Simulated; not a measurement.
Entries from a set of simulations; values are calculated unless marked as measured.

## Lattice dynamics of GaN (P6_3mc)

Symmetry: P6_3mc, No. 186, hexagonal system. Conventional cell: a = 3.152 Å, b = 3.152 Å, c = 5.138 Å, α = 90.00°, β = 90.00°, γ = 120.00°. Nearest to Ga lie 4 N at 1.93 Å. Nearest to N lie 4 Ga at 1.93 Å. Farther neighbours and most contacts between anions are not listed.

| Property | Result |
| --- | --- |
| method | DFT LDA, scalar-relativistic, plane waves, PAW; PAW set soft_1 |
| program | unnamed code |
| settings of one run | cutoff 420 eV, 12×12×8 k-mesh, 3×3×2 q-mesh, fixed occupations, PAW set soft 1 |
| cost | 3 runs, 6.1 min in all on 8 threads of AMD EPYC 7B13 (Zen 3), shared host (the runs of this entry) |
| notes | The database entry behind the starting cell differs from later determinations by our own check (about 0.3 % short, ideal inner coordinate). The program’s warnings: phonon interpolation lacks quadrupole term. The program warns that the interpolation holds no quadrupole term, so branches close to Γ can be off in this crystal. The PAW files were made for PBE and serve the other functionals too. With the macroscopic field of the longitudinal modes the top of the zone-centre spectrum lies at 736 cm⁻¹, against 698 cm⁻¹ without it. These are harmonic frequencies at zero temperature: anharmonic shifts, linewidths and thermal expansion are left out. |
| space group (within 0.01 Å) | P6_3mc |
| volume per atom | 11.1 Å³ |
| gap on the k-mesh | 2.13 eV |
| highest optical mode at the zone centre (no LO-TO term) | 698 cm⁻¹ |
| top of the zone-centre spectrum with the field | 736 cm⁻¹ |
| lowest optical zone-centre mode | 140 cm⁻¹ |
| mean high-frequency dielectric constant | 5.68 |
| mean static dielectric constant | 10.0 |
| largest Born charge (third of the trace) | 2.63 e |
| lowest mode on the q mesh (acoustic modes at Γ apart) | 107 cm⁻¹ |
| highest frequency on the path or at a solved wavevector | 736 cm⁻¹ |
| imaginary modes on the 3×3×2 q mesh | none |

The structure is a minimum as far as tested: no mode is imaginary at the 6 irreducible wavevectors of the 3×3×2 mesh, and the softest away from the acoustic zeros lies at 107 cm⁻¹. Without the field, the optical modes at Γ span 140 to 698 cm⁻¹.

[Hosts, paths, dates, database ids (printed as entryN), source tags and the programs' standing remarks are cut or masked in the printed files.]
